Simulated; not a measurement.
## Optical spectrum of SiS2 (model structure), level by level

How far do the settings move the optical read-outs of SiS2 (model structure)? The cell was made here by substitution or stacking, whether or not such a phase is known.

Method: DFT, PBE, plane-wave PAW, default files, scalar-relativistic, independent-particle optical response without local fields.

## 1. The structure

The cell holds 3 atoms: 2 S and 1 Si. Cell: a = 3.410 Å, b = 3.410 Å, c = 29.222 Å, α = 90.0°, β = 90.0°, γ = 120.0°. All Sn replaced by Si in a single layer of SnS2. Vacuum lies along c. The height across the vacuum is the one that the program set for its solve, not the one typed.

## 2. Relaxation

The structure was built or cut out here, so it is relaxed before any spectrum is computed.

This step: DFT, PBE, plane-wave PAW, default files, scalar-relativistic, relaxation.

input.yaml

```yaml
crystal:
  lattice:
    - [3.41042756, 0.0, 0.0]
    - [-1.70521378, 2.95351691, 0.0]
    - [0.0, 0.0, 18.92206428]
  atoms:
    - { symbol: S, position: [0.66666667, 0.33333333, 0.57163787] }
    - { symbol: S, position: [0.33333333, 0.66666667, 0.42836213] }
    - { symbol: Si, position: [0.0, 0.0, 0.49999146] }
  periodic: [true, true, false]
kpoints:
  mp_grid: { grid: [9, 9, 1] }
scf:
  occupations: { method: fermi_dirac, width: 0.05 }
hamiltonian:
  xc: pbe
  pseudopotentials: { kind: paw }
output:
  forces: true
  stress: true
relax:
  f_tol: 0.02
  max_steps: 50
  cell: {}
```

Command:

```bash
dft run input.yaml --threads 4 --pin off --max-ram 8192MiB --backend cpu --events-out ev --progress --plain --runs-dir out
```

Numbers of over 12 decimals in the logs are rounded to 6 here.

The program printed:

```text
[...]
F+E_penalty+E_count = -2441.59707984 eV   max|allowed force component| = 1.441e-3 eV/Å   (the final SCF, on the basis selected at the relaxed cell)
  cell:  # Å, volume = 275.7324 Å³
    - [3.300826, 0.0, 0.0]
    - [-1.650413, 2.858599, 0.0]
    - [0.0, 0.0, 29.222146]
  atoms:
    - { symbol: S, position: [0.666667, 0.333333, 0.369049] }
    - { symbol: S, position: [0.333333, 0.666667, 0.278472] }
    - { symbol: Si, position: [0, 0, 0.323761] }
[key lines of the parts left out:]
SCF converged after 6 iterations
Free energy (F): -2441.597080 eV
Fermi energy:    -5.738023 eV
P = ½ c Tr σ = 0.0008 N/m
```

The job ended after 3.5 s (4 threads of Intel Xeon Platinum 8559C (Emerald Rapids), shared host; peak memory 0.57 GiB).

With the open boundary the program solves in a cell lengthened to 29.2 Å along the normal; volumes below are of that cell.

Step by step:

| step | energy less that of the first step (eV) | largest force component (eV/Å) | volume (Å³) |
| --- | --- | --- | --- |
| 1 | 0.0000 | 0.7562 | 294.35 |
| 2 | -0.1079 | 0.2082 | 283.43 |
| 3 | -0.1223 | 0.0956 | 272.35 |
| 4 | -0.1255 | 0.0739 | 276.09 |
| 5 | -0.1259 | 0.0013 | 275.73 |
| 6* | -0.1257 | 0.0014 | 275.73 |

Relaxation steps marked * repeat the geometry before them on a plane-wave basis chosen anew for their cell, so energy and pressure can jump there.

Forces are held to the 12 operations that the run works with; a distortion that breaks them can't arise in this run.

| cell as run | before | after | change |
| --- | --- | --- | --- |
| a (Å) | 3.410 | 3.301 | -3.2 % |
| b (Å) | 3.410 | 3.301 | -3.2 % |

The atoms that moved most (Å, along periodic axes as changes of fractional coordinates times the final cell, across vacuum about the mean position):

| atom | dx | dy | dz | length |
| --- | --- | --- | --- | --- |
| S1 | 0.000 | 0.000 | -0.032 | 0.032 |
| S2 | 0.000 | 0.000 | 0.032 | 0.032 |

The relaxed structure:

```xyz
3
Lattice="3.3008 0.0000 0.0000 -1.6504 2.8586 0.0000 0.0000 0.0000 29.2221" Properties=species:S:1:pos:R:3
S     1.6504    0.9529   10.7844
S     0.0000    1.9057    8.1375
Si    0.0000    0.0000    9.4610
```

The relaxation ends with a largest force component of 0.0014 eV/Å.

## 3. Spectrum

The spectrum is a sum over vertical transitions between filled and empty bands at the fixed density, so many empty bands are needed.

This step: DFT, PBE, plane-wave PAW, default files, scalar-relativistic, independent-particle optical response without local fields.

input.yaml

```yaml
crystal:
  lattice:
    - [3.3008255035, 0.0, 0.0]
    - [-1.6504127518, 2.8585987395, 0.0]
    - [0.0, 0.0, 17.65]
  atoms:
    - { symbol: S, position: [0.6666666667, 0.3333333333, 0.574982084] }
    - { symbol: S, position: [0.3333333333, 0.6666666667, 0.425017916] }
    - { symbol: Si, position: [0.0, 0.0, 0.5] }
kpoints:
  mp_grid: { grid: [9, 9, 1] }
scf:
  occupations: { method: fixed }
hamiltonian:
  xc: pbe
  pseudopotentials: { kind: paw }
output:
  optics:
    e_range: [0, 12]
    de: 0.05
    sigma: 0.05
    nscf_kmesh: { grid: [18, 18, 1] }
    bands: { spectra_wanted_up_to: 12 }
```

The program printed:

```text
[...]
Crystal: 3 atoms, lattice volume = 166.541 Å³
Basis set: ecut = 420 eV, 3323 PW (Γ)
Bands: 12, of which v1, the nominal top of the filled ones, is band 8 counted from 1 (7 counted from 0)
[...]
k-points: 12 of 81
[...]
SCF 1 converged in 8 iterations: F = -2441.597129 eV  dr2 = 3.16e-12
[...]
SCF converged after 8 iterations
Free energy (F): -2441.597129 eV
[...]
Fermi energy:    -2.376177 eV
[...]
(head of the table of spectra)
# eps_inf(xx yy zz) = 3.495284 3.495284 2.667476
# eps_inf_bands = all
# eps_inf_summed_bands(xx yy zz) = 3.484974 3.484974 2.656523
# eps_inf_completed(xx yy zz) = 3.495284 3.495284 2.667476
# k_sum = mesh_cells
# eps2_relative_error = 0.0007
# eps_inf_relative_error = 0.0039
# f_sum_n_eff(xx yy zz) = 13.128831 13.128831 13.058686 of n_electrons = 16.000000
# f_sum_n_eff_momentum_only(xx yy zz) = 17.193154 17.193154 17.133916
# n_bands = 31
# n_bands_set_by = photon_energy
# valid_up_to_ev = 15.862817
# evaluated_top_ev = 33.900000
# all_electron_strengths = true
# band_completion = completed
# lanczos_steps = 9
# wanted_up_to_ev = 12.000000
# change_inside_cells = 0.0008 (estimated)
```

The job ended after 5.8 s (4 threads; peak memory 0.87 GiB; 21 s of CPU time).

Read-outs, printed or worked out from the files:

| Property | Result |
| --- | --- |
| static polarisability along x | 3.505 Å |
| onset (0.5 % absorbance, or the direct gap if higher) | 2.412 eV |
| strongest absorbance peak | 5.760 eV |
| peak absorbance | 33.75 % |
| least direct gap on the mesh | 1.986 eV |
| bands summed | 31 |
| spectra valid up to | 15.86 eV |
| program's estimate of the k-sum error in Im epsilon | 0.07 % |
| electrons in the f-sum | 13.13 |

The absorbance of the free sheet, E ∥ x or y has structure finer than the step of the table below, so its rows give means over 0.25 eV, whole bins alone (the curve runs from 0 to 12 eV). Peaks (eV: height): 4.950: 26.9, 5.750: 33.5, 7.950: 19.1.

Table of absorbance of the free sheet, E ∥ x or y by photon energy; means over each step:

| photon energy (eV) | absorbance of the free sheet, E ∥ x or y (%) |
| --- | --- |
| 1.75 | 0 |
| 2.00 | 0.0545 |
| 2.25 | 0.273 |
| 2.50 | 0.869 |
| 2.75 | 1.34 |
| 3.00 | 1.39 |
| 3.25 | 1.37 |
| 3.50 | 1.40 |
| 3.75 | 2.01 |
| 4.00 | 4.21 |
| 4.25 | 7.70 |
| 4.50 | 14.8 |
| 4.75 | 16.4 |
| 5.00 | 22.4 |
| 5.25 | 15.3 |
| 5.50 | 16.3 |
| 5.75 | 26.3 |
| 6.00 | 23.5 |
| 6.25 | 25.0 |
| 6.50 | 22.0 |
| 6.75 | 20.2 |
| 7.00 | 18.2 |
| 7.25 | 16.6 |
| 7.50 | 17.9 |
| 7.75 | 16.1 |
| 8.00 | 17.2 |
| 8.25 | 15.7 |
| 8.50 | 12.9 |
| 8.75 | 12.0 |
| 9.00 | 11.7 |
| 9.25 | 10.4 |
| 9.50 | 8.50 |
| 9.75 | 8.19 |
| 10.00 | 6.55 |
| 10.25 | 5.44 |
| 10.50 | 4.83 |
| 10.75 | 4.32 |
| 11.00 | 3.91 |
| 11.25 | 4.82 |
| 11.50 | 5.28 |
| 11.75 | 4.48 |

## 4. Open boundary along the normal

Images of the sheet along the normal can still act on each other, so their distance or their coupling is changed.

input.yaml: that of step 3 with these lines changed.

```diff
@@ -9,2 +9,3 @@
     - { symbol: Si, position: [0.0, 0.0, 0.5] }
+  periodic: [true, true, false]
 kpoints:
```

The program printed:

```text
[...]
Crystal: 3 atoms, lattice volume = 274.521 Å³
Basis set: ecut = 420 eV, 5437 PW (Γ)
Bands: 12, of which v1, the nominal top of the filled ones, is band 8 counted from 1 (7 counted from 0)
[...]
k-points: 12 of 81
[...]
SCF 1 converged in 8 iterations: F = -2441.597181 eV  dr2 = 4.63e-12
[...]
SCF converged after 8 iterations
Free energy (F): -2441.597181 eV
[...]
Fermi energy:    -6.489533 eV
[...]
(head of the table of spectra)
# eps_inf(xx yy zz) = 2.513790 2.513790 2.011589
# eps_inf_bands = all
# eps_inf_summed_bands(xx yy zz) = 2.507734 2.507734 2.005149
# eps_inf_completed(xx yy zz) = 2.513790 2.513790 2.011589
# k_sum = mesh_cells
# eps2_relative_error = 0.0007
# eps_inf_relative_error = 0.0039
# f_sum_n_eff(xx yy zz) = 13.145602 13.145602 13.077081 of n_electrons = 16.000000
# f_sum_n_eff_momentum_only(xx yy zz) = 17.225965 17.225965 17.167853
# n_bands = 37
# n_bands_set_by = photon_energy
# valid_up_to_ev = 16.233405
# evaluated_top_ev = 34.950000
# all_electron_strengths = true
# band_completion = completed
# lanczos_steps = 9
# wanted_up_to_ev = 12.000000
# change_inside_cells = 0.0005 (estimated)
```

Wall time 11 s (4 threads); peak memory 1.1 GiB; 40 s of CPU time.

This step gave:

* peak absorbance: 33.77 %
* bands summed: 37
* spectra valid up to: 16.23 eV
* electrons in the f-sum: 13.15

The absorbance of the free sheet has structure finer than the step of the table below, so its rows give means over 0.5 eV, whole bins alone (the curve runs from 0 to 12 eV). Peaks (eV: height): base run 4.95: 26.9, 5.75: 33.5, 7.95: 19.1; open boundary along the normal 4.95: 26.9, 5.75: 33.6, 7.95: 19.0.

The runs together. Absorbance of the free sheet against photon energy; means over each step:

| photon energy (eV) | base run (%) | open boundary along the normal (%) |
| --- | --- | --- |
| 1.5 | 0 | 0 |
| 2.0 | 0.0825 | 0.0825 |
| 2.5 | 0.841 | 0.841 |
| 3.0 | 1.38 | 1.38 |
| 3.5 | 1.44 | 1.44 |
| 4.0 | 4.31 | 4.31 |
| 4.5 | 13.6 | 13.6 |
| 5.0 | 19.3 | 19.3 |
| 5.5 | 18.0 | 18.0 |
| 6.0 | 25.1 | 25.1 |
| 6.5 | 22.9 | 22.9 |
| 7.0 | 17.9 | 18.0 |
| 7.5 | 17.3 | 17.2 |
| 8.0 | 16.4 | 16.4 |
| 8.5 | 13.5 | 13.5 |
| 9.0 | 11.6 | 11.5 |
| 9.5 | 8.76 | 8.78 |
| 10.0 | 6.64 | 6.67 |
| 10.5 | 4.83 | 4.87 |
| 11.0 | 4.14 | 4.47 |
| 11.5 | 5.05 | 4.65 |

The static polarisability stays at 3.50 Å, the least direct gap stays at 1.99 eV, the onset stays at 2.41 eV and the strongest peak stays at 5.76 eV, at 1.9 times the base run's time.

## 5. Line width, 0.3 eV

The broadening is typed; it stands in for lifetimes and for the finite mesh, and it sets peak heights.

input.yaml: that of step 4 with these lines changed.

```diff
@@ -9,3 +9,2 @@
     - { symbol: Si, position: [0.0, 0.0, 0.5] }
-  periodic: [true, true, false]
 kpoints:
@@ -21,3 +20,3 @@
     de: 0.05
-    sigma: 0.05
+    sigma: 0.3
     nscf_kmesh: { grid: [18, 18, 1] }
```

The program printed:

```text
[...]
Crystal: 3 atoms, lattice volume = 166.541 Å³
Basis set: ecut = 420 eV, 3323 PW (Γ)
Bands: 12, of which v1, the nominal top of the filled ones, is band 8 counted from 1 (7 counted from 0)
[...]
k-points: 12 of 81
[...]
SCF 1 converged in 8 iterations: F = -2441.597129 eV  dr2 = 3.16e-12
[...]
SCF converged after 8 iterations
Free energy (F): -2441.597129 eV
[...]
Fermi energy:    -2.376177 eV
[...]
(head of the table of spectra)
# eps_inf(xx yy zz) = 3.499151 3.499151 2.668859
# eps_inf_bands = all
# eps_inf_summed_bands(xx yy zz) = 3.490193 3.490193 2.659495
# eps_inf_completed(xx yy zz) = 3.499151 3.499151 2.668859
# k_sum = mesh_cells
# eps2_relative_error = 0.0004
# eps_inf_relative_error = 0.0039
# f_sum_n_eff(xx yy zz) = 13.193301 13.193301 13.135211 of n_electrons = 16.000000
# f_sum_n_eff_momentum_only(xx yy zz) = 17.312235 17.312235 17.268431
# n_bands = 33
# n_bands_set_by = photon_energy
# valid_up_to_ev = 15.846937
# evaluated_top_ev = 36.450000
# all_electron_strengths = true
# band_completion = completed
# lanczos_steps = 8
# wanted_up_to_ev = 12.000000
# change_inside_cells = 0.0005 (estimated)
```

It took 5.4 s on 4 threads; peak memory 0.72 GiB; 20 s of CPU time.

Numbers from this step:

* static polarisability along x: 3.510 Å
* onset (0.5 % absorbance, or the direct gap if higher): 2.344 eV
* strongest absorbance peak: 5.964 eV
* peak absorbance: 24.75 %
* bands summed: 33
* spectra valid up to: 15.85 eV
* program's estimate of the k-sum error in Im epsilon: 0.04 %
* electrons in the f-sum: 13.19

The absorbance of the free sheet has structure finer than the step of the table below, so its rows give means over 0.25 eV, whole bins alone (the curve runs from 0 to 12 eV). Peaks (eV: height): base run 4.950: 26.9, 5.750: 33.5, 7.950: 19.1; line width, 0.3 eV 5.950: 24.7.

The runs together. Table of absorbance of the free sheet by photon energy; means over each step:

| photon energy (eV) | base run (%) | line width, 0.3 eV (%) |
| --- | --- | --- |
| 1.50 | 0 | 0.00115 |
| 1.75 | 0 | 0.0171 |
| 2.00 | 0.0545 | 0.105 |
| 2.25 | 0.273 | 0.358 |
| 2.50 | 0.869 | 0.802 |
| 2.75 | 1.34 | 1.20 |
| 3.00 | 1.39 | 1.36 |
| 3.25 | 1.37 | 1.40 |
| 3.50 | 1.40 | 1.62 |
| 3.75 | 2.01 | 2.56 |
| 4.00 | 4.21 | 4.75 |
| 4.25 | 7.70 | 8.74 |
| 4.50 | 14.8 | 13.5 |
| 4.75 | 16.4 | 17.4 |
| 5.00 | 22.4 | 19.1 |
| 5.25 | 15.3 | 17.8 |
| 5.50 | 16.3 | 19.2 |
| 5.75 | 26.3 | 23.3 |
| 6.00 | 23.5 | 24.7 |
| 6.25 | 25.0 | 24.1 |
| 6.50 | 22.0 | 22.6 |
| 6.75 | 20.2 | 20.3 |
| 7.00 | 18.2 | 18.4 |
| 7.25 | 16.6 | 17.4 |
| 7.50 | 17.9 | 17.2 |
| 7.75 | 16.1 | 17.0 |
| 8.00 | 17.2 | 16.5 |
| 8.25 | 15.7 | 15.3 |
| 8.50 | 12.9 | 13.6 |
| 8.75 | 12.0 | 12.2 |
| 9.00 | 11.7 | 11.5 |
| 9.25 | 10.4 | 10.3 |
| 9.50 | 8.50 | 8.95 |
| 9.75 | 8.19 | 7.89 |
| 10.00 | 6.55 | 6.71 |
| 10.25 | 5.44 | 5.63 |
| 10.50 | 4.83 | 4.89 |
| 10.75 | 4.32 | 4.41 |
| 11.00 | 3.91 | 4.30 |
| 11.25 | 4.82 | 4.69 |
| 11.50 | 5.28 | 4.92 |
| 11.75 | 4.48 | 4.67 |

The static polarisability hardly moves (3.505 to 3.510 Å), the least direct gap stays at 1.99 eV, the onset goes from 2.41 to 2.34 eV and the strongest peak goes from 5.76 to 5.96 eV, at about the same cost.

## 6. Another setting tried

In this try the input is made faulty on purpose, to show what that does.

input.yaml: that of step 5 with these lines changed.

```diff
@@ -13,2 +13,3 @@
   occupations: { method: fixed }
+  max_iter: 60
 hamiltonian:
@@ -20,3 +21,3 @@
     de: 0.05
-    sigma: 0.3
+    sigma: "100 fs"
     nscf_kmesh: { grid: [18, 18, 1] }
```

The program printed:

```text
Error: YAML parse error: error: line 22 column 12: expected [energy], got [time] (`fs`)
  --> <input>:22:12
   |
20 |     e_range: [0, 12]
21 |     de: 0.05
22 |     sigma: "100 fs"
   |            ^ expected [energy], got [time] (`fs`)
23 |     nscf_kmesh: { grid: [18, 18, 1] }
24 |     bands: { spectra_wanted_up_to: 12 }
   |
```

Elapsed: 0.02 s, on 4 threads; peak memory 0.03 GiB.

The run ended with an error.

The program's message: “Error: YAML parse error: error: line 22 column 12: expected [energy], got [time] (`fs`)”

The change that led to it: output.optics.sigma = "100 fs".

The base run's input doesn't have this fault.

## 7. Sum at the mesh points, 16×16×1

Without k·p interpolation the sum runs over the mesh points alone, as most programs do it; it is cheaper and noisier.

input.yaml: that of step 6 with these lines changed.

```diff
@@ -13,3 +13,2 @@
   occupations: { method: fixed }
-  max_iter: 60
 hamiltonian:
@@ -21,4 +20,5 @@
     de: 0.05
-    sigma: "100 fs"
-    nscf_kmesh: { grid: [18, 18, 1] }
+    sigma: 0.05
+    nscf_kmesh: { grid: [16, 16, 1] }
+    kdotp_interpolation: "off"
     bands: { spectra_wanted_up_to: 12 }
```

The program printed:

```text
[...]
Crystal: 3 atoms, lattice volume = 166.541 Å³
Basis set: ecut = 420 eV, 3323 PW (Γ)
Bands: 12, of which v1, the nominal top of the filled ones, is band 8 counted from 1 (7 counted from 0)
[...]
k-points: 12 of 81
[...]
SCF 1 converged in 8 iterations: F = -2441.597129 eV  dr2 = 3.16e-12
[...]
SCF converged after 8 iterations
Free energy (F): -2441.597129 eV
[...]
Fermi energy:    -2.376177 eV
[...]
(head of the table of spectra)
# eps_inf(xx yy zz) = 3.495899 3.495899 2.667476
# eps_inf_bands = all
# eps_inf_summed_bands(xx yy zz) = 3.485594 3.485594 2.656541
# eps_inf_completed(xx yy zz) = 3.495899 3.495899 2.667476
# k_sum = mesh_points (output.optics.kdotp_interpolation: off)
# eps_inf_relative_error = 0.0015
# f_sum_n_eff(xx yy zz) = 13.129035 13.129035 13.059467 of n_electrons = 16.000000
# f_sum_n_eff_momentum_only(xx yy zz) = 17.191781 17.191781 17.133947
# n_bands = 31
# n_bands_set_by = photon_energy
# valid_up_to_ev = 15.884083
# evaluated_top_ev = 33.900000
# all_electron_strengths = true
# band_completion = completed
# lanczos_steps = 9
# wanted_up_to_ev = 12.000000
```

The job ended after 2.6 s (4 threads; peak memory 0.49 GiB).

Read-outs, printed or worked out from the files:

| Item | Value |
| --- | --- |
| static polarisability along x | 3.506 Å |
| bands summed | 31 |
| spectra valid up to | 15.88 eV |
| electrons in the f-sum | 13.13 |

The sum runs over mesh points 0.14 Å⁻¹ apart with no interpolation, so peaks are partly noise of the mesh and static values carry its error.

(Part 1 of 2 ends here.)

[Logs are printed without paths, hosts, clocks, repeated set-up lines and the standing remarks that a program may print on its own settings, such as how far it seeks lower states.]

[Hosts, paths, dates, database ids (printed as entryN), source tags and the programs' standing remarks are cut or masked in the printed files.]
